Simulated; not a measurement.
# Carriers in ZnBr2

How do electrons and holes move in ZnBr2? Find the band edges, their curvature and the transport coefficients against doping.

Main program and level: unnamed code; DFT PBEsol, scalar-relativistic, plane waves, PAW; PAW set soft_1.

### Step 1. The starting structure

The structure is monoclinic, space group C2/m (No. 12). Conventional cell: a = 6.321 Å, b = 4.281 Å, c = 7.066 Å, α = 90.00°, β = 100.11°, γ = 90.00°. Nearest to Zn lie 6 Br at 2.42 to 2.86 Å. Nearest to Br lie 3 Zn at 2.42 to 2.86 Å. Farther neighbours and most contacts between anions are not listed.

### Step 2. A first look on a coarse mesh

A coarse mesh with broad smearing shows cheaply whether there is a gap and how far the cell is from rest. The later settings follow from it.

input.yaml reads:

```yaml
crystal:
  lattice:
    - [3.16047, -2.140532, 0.0]
    - [3.16047, 2.140532, 0.0]
    - [-1.24067, 0.0, 6.955843]
  atoms:
    - { symbol: Zn, position: [0.0, 0.0, 0.0] }
    - { symbol: Br, position: [0.266613, 0.266613, 0.791603] }
    - { symbol: Br, position: [0.733387, 0.733387, 0.208397] }
kpoints:
  mp_grid: { grid: [6, 6, 4] }
hamiltonian:
  xc: pbesol
  pseudopotentials: { kind: paw, paw: { folder: soft_1 }, xc_functional: pbe }
scf:
  occupations: { method: gaussian, width: 0.1 }
output:
  forces: true
  stress: true
  eigenvalues: true
```

Started as:

```sh
dft run input.yaml --threads 4 --pin off --max-ram 10240MiB --backend cpu --events-out ev --progress --plain --runs-dir out
```

Numbers of over 12 decimals in the logs are rounded to 6 here.

Output:

```text
Engine: dft, aarch64-unknown-linux-gnu
Pseudopotentials: kind: paw
Pseudopotential: Zn, paw, valence charge 12, recommended cutoff 420 eV (normal), soft_1/Zn.paw
Pseudopotential: Br, paw, valence charge 7, recommended cutoff 420 eV (normal), soft_1/Br.paw
Functional definition: PBEsol
  exchange = pbesol_x
  correlation = pbesol_c
Crystal: 3 atoms, lattice volume = 94.114 Å³
Basis set: ecut = 420 eV, 1853 PW (Γ), exchange–correlation on 54×54×96 points (8 copies of the dense FFT grid, shifted against one another)
Bands: 17, of which v1, the nominal top of the filled ones, is band 13 counted from 1 (12 counted from 0)
Symmetry: 4 space group operations
Space group: C2/m (ITA 12), of the structure as read, at distance tolerance 4.5e-5 Å
k-points: 47 of 144
Non-local potential: Zn, projectors of the file, l = 0: 2, l = 1: 2, l = 2: 3, l = 3: 1
Non-local potential: Br, projectors of the file, l = 0: 2, l = 1: 2, l = 2: 2
PAW form: soft (Blöchl's): semilocal exchange-correlation on the pseudo side does not see the compensation charge
PAW frozen core: Zn, regenerated for the run's functional, and the local potential with it (the file was generated under x = pbe(κ = 0.804, μ = 0.219515), c = pbe(β = 0.066725))
PAW frozen core: Br, regenerated for the run's functional, and the local potential with it (the file was generated under x = pbe(κ = 0.804, μ = 0.219515), c = pbe(β = 0.066725))
PAW one-centre angular grid: Zn, 590 points (default); XC on 64 Gauss nodes
PAW one-centre angular grid: Br, 110 points (default); XC on 64 Gauss nodes
Initial density: superposition of atomic densities (chi_scale 0.1, normalization cell, long waves kept (reshape's long-wave potential 0.29 eV rms))
Initial wavefunctions: pseudopotential atomic-orbital guess
Functional: x = pbesol(κ = 0.804, μ = 0.123457), c = pbesol(β = 0.046)
SCF iter   1: F=—  HF=-8757.228460 eV  |F-HF|=—  |Δ(HF+E_count)|=         —  Δρ=6.27e-2  dr2=3.49e0  ethr=3.10e-3  ⟨swp⟩=5.8  Hψ=4618  notcnv=0
preconditioner: auto → Resta (q_TF=auto, 2.202 Å⁻¹)  ε∞=3.5  [insulator: Δε(μ)=2.632 eV  Ē_g=12.432 eV  σ=0.100 eV  W_gap=1.00  n_scr=20 (ndim 8)  ℏωp=19.5 eV  f_vac=0.175  D(μ)=0.00/eV (n_scr^D=0)  ε∞_Penn≈3.5]
SCF iter   2: F=—  HF=-8756.245004 eV  |F-HF|=—  |Δ(HF+E_count)|=   9.83e-1  Δρ=1.06e-2  dr2=1.06e-1  ethr=3.10e-3  ⟨swp⟩=3.0  Hψ=2068  notcnv=0
SCF iter   3: F=—  HF=-8756.144754 eV  |F-HF|=—  |Δ(HF+E_count)|=   1.00e-1  Δρ=8.06e-3  dr2=5.94e-2  ethr=4.09e-4  ⟨swp⟩=2.0  Hψ=1502  notcnv=0
SCF iter   4: F=—  HF=-8756.138335 eV  |F-HF|=—  |Δ(HF+E_count)|=   6.42e-3  Δρ=3.27e-3  dr2=5.74e-3  ethr=2.28e-4  ⟨swp⟩=2.0  Hψ=1874  notcnv=0
SCF iter   5: F=—  HF=-8756.144177 eV  |F-HF|=—  |Δ(HF+E_count)|=   5.84e-3  Δρ=5.87e-4  dr2=5.39e-4  ethr=2.21e-5  ⟨swp⟩=2.1  Hψ=1251  notcnv=0
SCF iter   6: F=—  HF=-8756.144378 eV  |F-HF|=—  |Δ(HF+E_count)|=   2.00e-4  Δρ=2.81e-4  dr2=7.17e-5  ethr=2.07e-6  ⟨swp⟩=2.0  Hψ=1076  notcnv=0
SCF iter   7: F=—  HF=-8756.144455 eV  |F-HF|=—  |Δ(HF+E_count)|=   7.69e-5  Δρ=5.39e-5  dr2=3.81e-6  ethr=2.76e-7  ⟨swp⟩=2.0  Hψ=1315  notcnv=0
SCF iter   8: F=—  HF=-8756.144463 eV  |F-HF|=—  |Δ(HF+E_count)|=   8.77e-6  Δρ=1.41e-5  dr2=1.70e-7  ethr=1.47e-8  ⟨swp⟩=2.0  Hψ=1396  notcnv=0
SCF iter   9: F=-8756.144464 eV  HF=-8756.144464 eV  |F-HF|=1.83e-8  |Δ(HF+E_count)|=   5.83e-7  Δρ=2.09e-6  dr2=5.09e-9  ethr=3.85e-10  ⟨swp⟩=7.6  Hψ=4396  notcnv=0
SCF 1 converged in 9 iterations: F = -8756.144464 eV  dr2 = 5.09e-9
  greatest PAW one-centre occupation: 0.989 electrons in one spin orbital (limit 2), on the Zn atom at site 0 (counted from 0), in its partial waves of l = 2
SCF converged after 9 iterations
Free energy (F): -8756.144464 eV
Harris-Foulkes:  -8756.144464 eV  (|F-HF|=1.83e-8)
Internal energy: -8756.144464 eV  (E = F + TS)
E sigma→0 (E₀):  -8756.144464 eV
Fermi energy:    2.910705 eV
--- Per-component energies (eV) ---
  E_band       = -90.223099
  E_kinetic    = 406.967723
  E_local      = -3363.614144  (includes V_loc(G=0)·N_el)
  E_nonlocal   = 928.428622
  E_hartree    = 1318.616184
  E_xc         = -464.991845
  E_vxc        = -266.095748  (∫ρ·V_xc dr)
  E_paw        = -6399.816311  (= ΣΔE_a)
  E_vpaw       = -433.139002  (= ΣTr[D̂ρ^β])
  E_aug_tail   = -0.000258  (compensation charges beyond the density's cutoff)
  E_ewald      = -1182.716332
  E_core_change = 0.981898  (= ΣΔE_core)
  E_smearing   = -0.000000  (= −TS)
  E_closure    = 0.000000  (closes the sum)
  Σ components = -8756.144464   (vs F -8756.144464, Δ=0.00e0)
--- Forces (eV/Å), atoms counted from 1 ---
  atom   1  Zn     0.00000000     0.00000000     0.00000000
  atom   2  Br    -0.05932399     0.00000000     0.21505316
  atom   3  Br     0.05932399     0.00000000    -0.21505316
  max |Σ_I F_I| component: 0.00e0 eV/Å
--- Stress (GPa, compression-positive) ---
       -2.192355       0.000000       0.288617
        0.000000      -3.242257       0.000000
        0.288617       0.000000      -1.190087
  P = ⅓ Tr σ = -2.2082 GPa (-22.082 kbar)
--- Band table (eV; the first three rows and the last of 47) ---
  k-point 0: bands = [... 9 lower, 0.9310, 1.1207, 1.2670, 1.2945, 4.4410, 6.3935, 7.8655, 9.7399]
  k-point 1: bands = [... 9 lower, 0.9456, 1.1032, 1.1386, 1.2953, 4.7617, 6.4072, 7.8814, 9.3987]
  k-point 2: bands = [... 9 lower, 0.9643, 1.0516, 1.0816, 1.2982, 5.0882, 6.4103, 7.8978, 9.1108]
  k-point 46: bands = [... 9 lower, -0.6246, -0.0432, 0.7347, 0.9271, 4.8322, 7.2976, 9.2601, 9.3898]
```

Wall time 2 s (4 threads of Arm Neoverse V1, shared host); peak memory 0.39 GiB; 5.7 s of CPU time.

Numbers from this step:

| Property | Result |
| --- | --- |
| free energy | -8756.1445 eV |
| pressure | -2.208 GPa |
| energy per atom | -2918.7148 eV |
| volume per atom | 31.37 Å³/atom |
| VBM k | 0, -0.5, -0.5 |
| CBM k | 0, 0, 0 |
| gap on the ground-state mesh | 3.063 eV |
| direct gap on the ground-state mesh | 3.146 eV |

Force by atom:

```tsv
atom	x (eV/Å)	y (eV/Å)	z (eV/Å)	size
Zn1	0.000	0.000	0.000	0.000
Br2	-0.059	0.000	0.215	0.223
Br3	0.059	0.000	-0.215	0.223
```

The cell starts stretched (-2.2 GPa), and the mesh shows a gap of 3.06 eV.

### Step 3. Relaxing the structure, k-mesh 6×6×4

Gaps and masses hang on the geometry, which is therefore relaxed at this level first.

Changes to input.yaml since step 2:

```diff
@@ -15,3 +15,3 @@
 scf:
-  occupations: { method: gaussian, width: 0.1 }
+  occupations: { method: gaussian, width: 0.02 }
 output:
@@ -20 +20,6 @@
   eigenvalues: true
+relax:
+  adjacent_minimum: "off"
+  f_tol: 0.005
+  max_steps: 80
+  cell: { stress_tol: 0.05 }
```

Output:

```text
[...]
Crystal: 3 atoms, lattice volume = 94.114 Å³
Basis set: ecut = 420 eV, 1853 PW (Γ), exchange–correlation on 54×54×96 points (8 copies of the dense FFT grid, shifted against one another)
Bands: 17, of which v1, the nominal top of the filled ones, is band 13 counted from 1 (12 counted from 0)
Symmetry: 4 space group operations
[...]
k-points: 47 of 144
[...]
SCF iter   1: F=—  HF=-8757.228092 eV  |F-HF|=—  |Δ(HF+E_count)|=         —  Δρ=6.27e-2  dr2=3.48e0  ethr=3.10e-3  ⟨swp⟩=5.8  Hψ=4652  notcnv=0
[...]
SCF iter   9: F=-8756.144464 eV  HF=-8756.144464 eV  |F-HF|=1.87e-8  |Δ(HF+E_count)|=   5.85e-7  Δρ=2.21e-6  dr2=5.21e-9  ethr=3.85e-10  ⟨swp⟩=7.2  Hψ=4358  notcnv=0
SCF 1 converged in 9 iterations: F = -8756.144464 eV  dr2 = 5.21e-9
[...]
relax step   1: F+E_penalty+E_count = -8756.14446394 eV  Δ(F+E_penalty+E_count) = +0.000e0 eV  max|allowed force component| = 2.151e-1 eV/Å  Δτ_max = 0.0000 Å  P = -2.208 GPa  Ω = 94.114 Å³  (9 SCF iters, dr2 threshold 1.00e-7 eV, accepted)
Crystal: 3 atoms, lattice volume = 87.488 Å³
Basis set: ecut = 420 eV, 1711 PW (Γ), exchange–correlation on 54×54×96 points (8 copies of the dense FFT grid, shifted against one another)
[...]
iter 1 solved again at ethr=9.77e-5 eV; its pass at ethr=3.10e-3 eV (dr2=2.54e-2 eV) is discarded
[...]
SCF iter   7: F=-8756.227286 eV  HF=-8756.227286 eV  |F-HF|=8.54e-8  |Δ(HF+E_count)|=   1.35e-6  Δρ=5.68e-6  dr2=5.92e-8  ethr=1.15e-9  ⟨swp⟩=7.0  Hψ=4106  notcnv=0
SCF 2 converged in 7 iterations: F = -8756.227286 eV  dr2 = 5.92e-8
relax step   2: F+E_penalty+E_count = -8756.22728587 eV  Δ(F+E_penalty+E_count) = -8.282e-2 eV  max|allowed force component| = 1.880e-1 eV/Å  Δτ_max = 0.0245 Å  P = +0.128 GPa  Ω = 87.488 Å³  energy of the carried Pulay correction = +1.572e-3 eV  (7 SCF iters, dr2 threshold 3.00e-7 eV, accepted)
Crystal: 3 atoms, lattice volume = 82.330 Å³
Basis set: ecut = 420 eV, 1599 PW (Γ), exchange–correlation on 54×54×96 points (8 copies of the dense FFT grid, shifted against one another)
[...]
SCF iter   7: F=-8756.262986 eV  HF=-8756.262986 eV  |F-HF|=2.19e-7  |Δ(HF+E_count)|=   5.12e-6  Δρ=1.14e-5  dr2=9.43e-8  ethr=1.15e-9  ⟨swp⟩=5.4  Hψ=5031  notcnv=0
SCF 3 converged in 7 iterations: F = -8756.262986 eV  dr2 = 9.43e-8
relax step   3: F+E_penalty+E_count = -8756.26298619 eV  Δ(F+E_penalty+E_count) = -3.570e-2 eV  max|allowed force component| = 1.876e-1 eV/Å  Δτ_max = 0.0632 Å  P = +0.680 GPa  Ω = 82.330 Å³  energy of the carried Pulay correction = +2.877e-3 eV  (7 SCF iters, dr2 threshold 3.00e-7 eV, accepted)
[... from here on, the SCF cycles and remarks between the steps are left out ...]
relax step   4: F+E_penalty+E_count = -8756.31457334 eV  Δ(F+E_penalty+E_count) = -5.159e-2 eV  max|allowed force component| = 3.023e-2 eV/Å  Δτ_max = 0.0912 Å  P = +0.076 GPa  Ω = 81.772 Å³  energy of the carried Pulay correction = +3.023e-3 eV  (7 SCF iters, dr2 threshold 3.00e-7 eV, accepted)
relax step   5: F+E_penalty+E_count = -8756.31559921 eV  Δ(F+E_penalty+E_count) = -1.026e-3 eV  max|allowed force component| = 3.662e-3 eV/Å  Δτ_max = 0.0163 Å  P = -0.059 GPa  Ω = 81.229 Å³  energy of the carried Pulay correction = +3.166e-3 eV  (5 SCF iters, dr2 threshold 1.11e-7 eV, accepted)
relax step   6: F+E_penalty+E_count = -8756.31614878 eV  Δ(F+E_penalty+E_count) = -5.496e-4 eV  max|allowed force component| = 1.212e-2 eV/Å  Δτ_max = 0.0186 Å  P = +0.031 GPa  Ω = 80.244 Å³  energy of the carried Pulay correction = +3.427e-3 eV  (7 SCF iters, dr2 threshold 2.55e-8 eV, accepted)
relax step   7: F+E_penalty+E_count = -8756.31707913 eV  Δ(F+E_penalty+E_count) = -9.304e-4 eV  max|allowed force component| = 3.819e-2 eV/Å  Δτ_max = 0.0575 Å  P = -0.096 GPa  Ω = 78.364 Å³  energy of the carried Pulay correction = +3.935e-3 eV  (7 SCF iters, dr2 threshold 3.73e-8 eV, accepted)
relax step   8: F+E_penalty+E_count = -8756.31726916 eV  Δ(F+E_penalty+E_count) = -1.900e-4 eV  max|allowed force component| = 2.937e-2 eV/Å  Δτ_max = 0.0188 Å  P = +0.132 GPa  Ω = 77.825 Å³  energy of the carried Pulay correction = +4.082e-3 eV  (6 SCF iters, dr2 threshold 9.11e-8 eV, accepted)
relax step   9: F+E_penalty+E_count = -8756.31715966 eV  Δ(F+E_penalty+E_count) = +1.095e-4 eV  max|allowed force component| = 1.697e-2 eV/Å  Δτ_max = 0.0161 Å  P = +0.117 GPa  Ω = 78.660 Å³  energy of the carried Pulay correction = +3.854e-3 eV  (6 SCF iters, dr2 threshold 1.76e-7 eV, accepted)
relax step  10: F+E_penalty+E_count = -8756.31758669 eV  Δ(F+E_penalty+E_count) = -4.270e-4 eV  max|allowed force component| = 3.870e-3 eV/Å  Δτ_max = 0.0096 Å  P = -0.007 GPa  Ω = 78.404 Å³  energy of the carried Pulay correction = +3.924e-3 eV  (5 SCF iters, dr2 threshold 1.17e-7 eV, accepted)
relax step  11: F+E_penalty+E_count = -8756.31771776 eV  Δ(F+E_penalty+E_count) = -1.311e-4 eV  max|allowed force component| = 8.466e-4 eV/Å  Δτ_max = 0.0088 Å  P = +0.011 GPa  Ω = 78.213 Å³  energy of the carried Pulay correction = +3.976e-3 eV  (6 SCF iters, dr2 threshold 7.02e-9 eV, accepted)
relax step  12: F+E_penalty+E_count = -8756.31806812 eV  Δ(F+E_penalty+E_count) = -3.504e-4 eV  max|allowed force component| = 1.199e-2 eV/Å  Δτ_max = 0.0449 Å  P = +0.055 GPa  Ω = 77.762 Å³  energy of the carried Pulay correction = +4.099e-3 eV  (7 SCF iters, dr2 threshold 7.95e-9 eV, accepted)
relax step  13: F+E_penalty+E_count = -8756.31809394 eV  Δ(F+E_penalty+E_count) = -2.582e-5 eV  max|allowed force component| = 5.131e-3 eV/Å  Δτ_max = 0.0078 Å  P = +0.024 GPa  Ω = 78.156 Å³  energy of the carried Pulay correction = +3.991e-3 eV  (6 SCF iters, dr2 threshold 4.63e-8 eV, accepted)
relax step  14: F+E_penalty+E_count = -8756.31811385 eV  Δ(F+E_penalty+E_count) = -1.991e-5 eV  max|allowed force component| = 5.593e-3 eV/Å  Δτ_max = 0.0161 Å  P = +0.001 GPa  Ω = 78.297 Å³  energy of the carried Pulay correction = +3.953e-3 eV  (6 SCF iters, dr2 threshold 9.00e-9 eV, accepted)
relax step  15: F+E_penalty+E_count = -8756.31796436 eV  Δ(F+E_penalty+E_count) = +1.495e-4 eV  max|allowed force component| = 9.167e-3 eV/Å  Δτ_max = 0.0097 Å  P = -0.002 GPa  Ω = 78.753 Å³  energy of the carried Pulay correction = +3.829e-3 eV  (7 SCF iters, dr2 threshold 1.96e-9 eV, rejected (line search))
relax step  16: F+E_penalty+E_count = -8756.31809734 eV  Δ(F+E_penalty+E_count) = +1.650e-5 eV  max|allowed force component| = 1.221e-3 eV/Å  Δτ_max = 0.0026 Å  P = +0.004 GPa  Ω = 78.405 Å³  energy of the carried Pulay correction = +3.923e-3 eV  (8 SCF iters, accepted)
Basis set: ecut = 420 eV, 1537 PW (Γ), exchange–correlation on 50×50×96 points (8 copies of the dense FFT grid, shifted against one another)
[...]
SCF iter   7: F=-8756.315132 eV  HF=-8756.315132 eV  |F-HF|=1.46e-11  |Δ(HF+E_count)|=   2.86e-9  Δρ=2.29e-7  dr2=2.12e-11  ethr=1.00e-12  ⟨swp⟩=5.1  Hψ=4628  notcnv=0
SCF 17 converged in 7 iterations: F = -8756.315132 eV  dr2 = 2.12e-11
relax step  17: F+E_penalty+E_count = -8756.31513175 eV  Δ(F+E_penalty+E_count) = +2.966e-3 eV  max|allowed force component| = 1.613e-3 eV/Å  Δτ_max = 0.0000 Å  P = -0.013 GPa  Ω = 78.405 Å³  stress off target by 1.94e-2 GPa  SCF on the basis re-selected at this cell (its energy is not comparable with the rows above)  (7 SCF iters)
basis re-selected at this cell: Δ(F+E_penalty+E_count) = +2.966e-3 eV, ΔP = -0.017 GPa vs the last step (what re-selecting the basis moved, of the pressure what is left beyond the Pulay correction that the steps carried, after the strain that the cell walked since its last selection, with what the two solves' SCF thresholds leave and, on support functions, any second-order correction that the steps lacked; it is no measure of the basis error at this ecutwfc). The dense FFT grid was sized anew with the basis: this SCF ran on 25×25×48 points, the steps before it on 27×27×48, so part of this shift can come from that change (see relax.cell in the input reference). [rest of the remark cut]
SCF converged after 7 iterations
Free energy (F): -8756.315132 eV
[...]
Internal energy: -8756.315132 eV  (E = F + TS)
E sigma→0 (E₀):  -8756.315132 eV
Fermi energy:    4.805829 eV
[...]
--- Forces (eV/Å), atoms counted from 1 ---
  atom   1  Zn     0.00000000    -0.00000000    -0.00000000
  atom   2  Br    -0.00024401     0.00000000    -0.00161300
  atom   3  Br     0.00024401    -0.00000000     0.00161300
  max |Σ_I F_I| component: 1.97e-30 eV/Å
--- Stress (GPa, compression-positive) ---
       -0.011679       0.000000      -0.002948
        0.000000      -0.019386      -0.000000
       -0.002948      -0.000000      -0.008480
  P = ⅓ Tr σ = -0.0132 GPa (-0.132 kbar)
--- Band table (eV; the first three rows and the last of 47) ---
  k-point 0: bands = [... 9 lower, 2.8689, 2.8699, 3.1300, 3.1329, 6.4214, 8.6037, 11.0433, 11.0465]
  k-point 1: bands = [... 9 lower, 2.8439, 2.8446, 3.1540, 3.1551, 6.9406, 8.6139, 11.0870, 11.0914]
  k-point 2: bands = [... 9 lower, 2.8215, 2.8234, 3.1743, 3.1744, 7.4451, 8.6018, 11.1331, 11.1386]
  k-point 46: bands = [... 9 lower, 1.3151, 1.5575, 2.4168, 2.8996, 6.8819, 9.6254, 11.2832, 11.4217]
--- Relaxed structure (16 steps of the walk, 15 accepted, 1 SCFs on fresh bases) ---
  F+E_penalty+E_count = -8756.31513175 eV   max|allowed force component| = 1.613e-3 eV/Å   (the final SCF, on the basis selected at the relaxed cell)
  cell:  # Å, volume = 78.4049 Å³
    - [3.212045, -1.858736, -0.202903]
    - [3.212045, 1.858736, -0.202903]
    - [-1.707483, 0.0, 6.674056]
  atoms:
    - { symbol: Zn, position: [0, 0, -4.987816648468942e-19] }
    - { symbol: Br, position: [0.259381, 0.259381, 0.776057] }
    - { symbol: Br, position: [0.740619, 0.740619, 0.223943] }
```

Wall time 24 s (4 threads); peak memory 0.43 GiB.

Relaxation path:

```tsv
step	energy less that of the first step (eV)	largest force component (eV/Å)	pressure (GPa)	volume (Å³)
1	0.0000	0.2151	-2.21	94.11
2	-0.0828	0.1880	0.13	87.49
3	-0.1185	0.1876	0.68	82.33
4	-0.1701	0.0302	0.08	81.77
5	-0.1711	0.0037	-0.06	81.23
6	-0.1717	0.0121	0.03	80.24
7	-0.1726	0.0382	-0.10	78.36
8	-0.1728	0.0294	0.13	77.83
9	-0.1727	0.0170	0.12	78.66
10	-0.1731	0.0039	-0.01	78.40
11	-0.1733	0.0008	0.01	78.21
12	-0.1736	0.0120	0.06	77.76
13	-0.1736	0.0051	0.02	78.16
14	-0.1736	0.0056	0.00	78.30
15	-0.1735	0.0092	0.00	78.75
16	-0.1736	0.0012	0.00	78.40
17*	-0.1707	0.0016	-0.01	78.40
```

Relaxation steps marked * repeat the geometry before them on a plane-wave basis chosen anew for their cell, so energy and pressure can jump there. Relaxation step 15 was tried and not accepted.

The run keeps the 4 symmetry operations that it works with, so distortions that break them were not tested.

```tsv
cell as run	before	after	change
a (Å)	3.817	3.717	-2.6 %
b (Å)	3.817	3.717	-2.6 %
c (Å)	7.066	6.889	-2.5 %
α (°)	98.36	105.49	+7.3 %
β (°)	98.36	105.49	+7.3 %
γ (°)	68.22	60.02	-12.0 %
volume (Å³/atom)	31.37	26.13	-16.7 %
```

The atoms that moved most (Å, as changes of fractional coordinates times the final cell):

```tsv
atom	dx	dy	dz	length
Br3	0.020	0.000	0.101	0.103
Br2	-0.020	0.000	-0.101	0.103
```

The relaxed structure:

```
Zn Br
1.0
     3.21204   -1.85874   -0.20290
     3.21204    1.85874   -0.20290
    -1.70748    0.00000    6.67406
Zn Br
1 2
Direct
  0.00000 0.00000 0.00000
  0.25938 0.25938 0.77606
  0.74062 0.74062 0.22394
```

Numbers from this step:

```yaml
free_energy: -8756.3151 eV
pressure: -0.01318 GPa
energy_per_atom: -2918.7717 eV
volume_per_atom: 26.13 Å³/atom
vbm_k: 0.1667, 0.1667, 0.25
cbm_k: -0.5, -0.5, 0
gap_on_the_ground_state_mesh: 3.215 eV
direct_gap_on_the_ground_state_mesh: 3.288 eV
```

The relaxation ends with a largest force component of 0.0016 eV/Å and a pressure of -0.01 GPa.

### Step 4. Relaxation, k-mesh 8×8×4

This relaxation starts from the cell in which the run before ended, with a plane-wave basis chosen for that cell.

input.yaml, the sections that differ from step 3:

```yaml
crystal:
  lattice:
    - [3.2120445141, -1.8587359723, -0.2029031211]
    - [3.2120445141, 1.8587359723, -0.2029031211]
    - [-1.7074832293, 0.0, 6.6740559768]
  atoms:
    - { symbol: Zn, position: [0.0, 0.0, 0.0] }
    - { symbol: Br, position: [0.2593805711, 0.2593805711, 0.7760570691] }
    - { symbol: Br, position: [0.7406194289, 0.7406194289, 0.2239429309] }
kpoints:
  mp_grid: { grid: [8, 8, 4] }
output:
  forces: true
  stress: true
  eigenvalues: true
  write_density: true
  write_potential: true
  elf: true
  volumetric_format: npy
# hamiltonian, scf, relax: as in step 3
```

Output:

```text
[...]
Crystal: 3 atoms, lattice volume = 78.405 Å³
Basis set: ecut = 420 eV, 1537 PW (Γ), exchange–correlation on 50×50×96 points (8 copies of the dense FFT grid, shifted against one another)
Bands: 17, of which v1, the nominal top of the filled ones, is band 13 counted from 1 (12 counted from 0)
Symmetry: 4 space group operations
[...]
k-points: 78 of 256
[...]
--- Relaxed structure (1 steps of the walk, 1 accepted, 1 SCFs on fresh bases) ---
[...]
cell:  # Å, volume = 78.4049 Å³
    - [3.2120445141, -1.8587359723, -0.2029031211]
    - [3.2120445141, 1.8587359723, -0.2029031211]
    - [-1.7074832293, 0.0, 6.6740559768]
  atoms:
    - { symbol: Zn, position: [0.0, 0.0, 0.0] }
    - { symbol: Br, position: [0.2593805711, 0.2593805711, 0.7760570691] }
    - { symbol: Br, position: [0.740619, 0.740619, 0.2239429309] }
[key lines of the parts left out:]
SCF converged after 4 iterations
Free energy (F): -8756.316501 eV
Fermi energy:    4.808649 eV
P = ⅓ Tr σ = -0.0250 GPa (-0.250 kbar)
```

Wall time 4.6 s (4 threads); peak memory 0.43 GiB; 17 s of CPU time.

Little changed from the start: no atom moved by 0.005 Å and no cell edge by 0.1 %.

This step gave:

```yaml
free_energy: -8756.3165 eV
pressure: -0.02502 GPa
energy_per_atom: -2918.7722 eV
vbm_k: 0.125, 0.125, 0.25
gap_on_the_ground_state_mesh: 3.209 eV
direct_gap_on_the_ground_state_mesh: 3.289 eV
```

Between step 3 and this run (k-mesh 8×8×4) the value for the gap on the ground-state mesh moves from 3.22 eV to 3.21 eV.

(Continued in part 2 of 3.)

[Launcher and loader lines and one remark on files are left out of these logs.]

[Logs are printed without paths, hosts, clocks, repeated set-up lines and the standing remarks that a program may print on its own settings, such as how far it seeks lower states.]

[Hosts, paths, dates, database ids (printed as entryN), source tags and the programs' standing remarks are cut or masked in the printed files.]
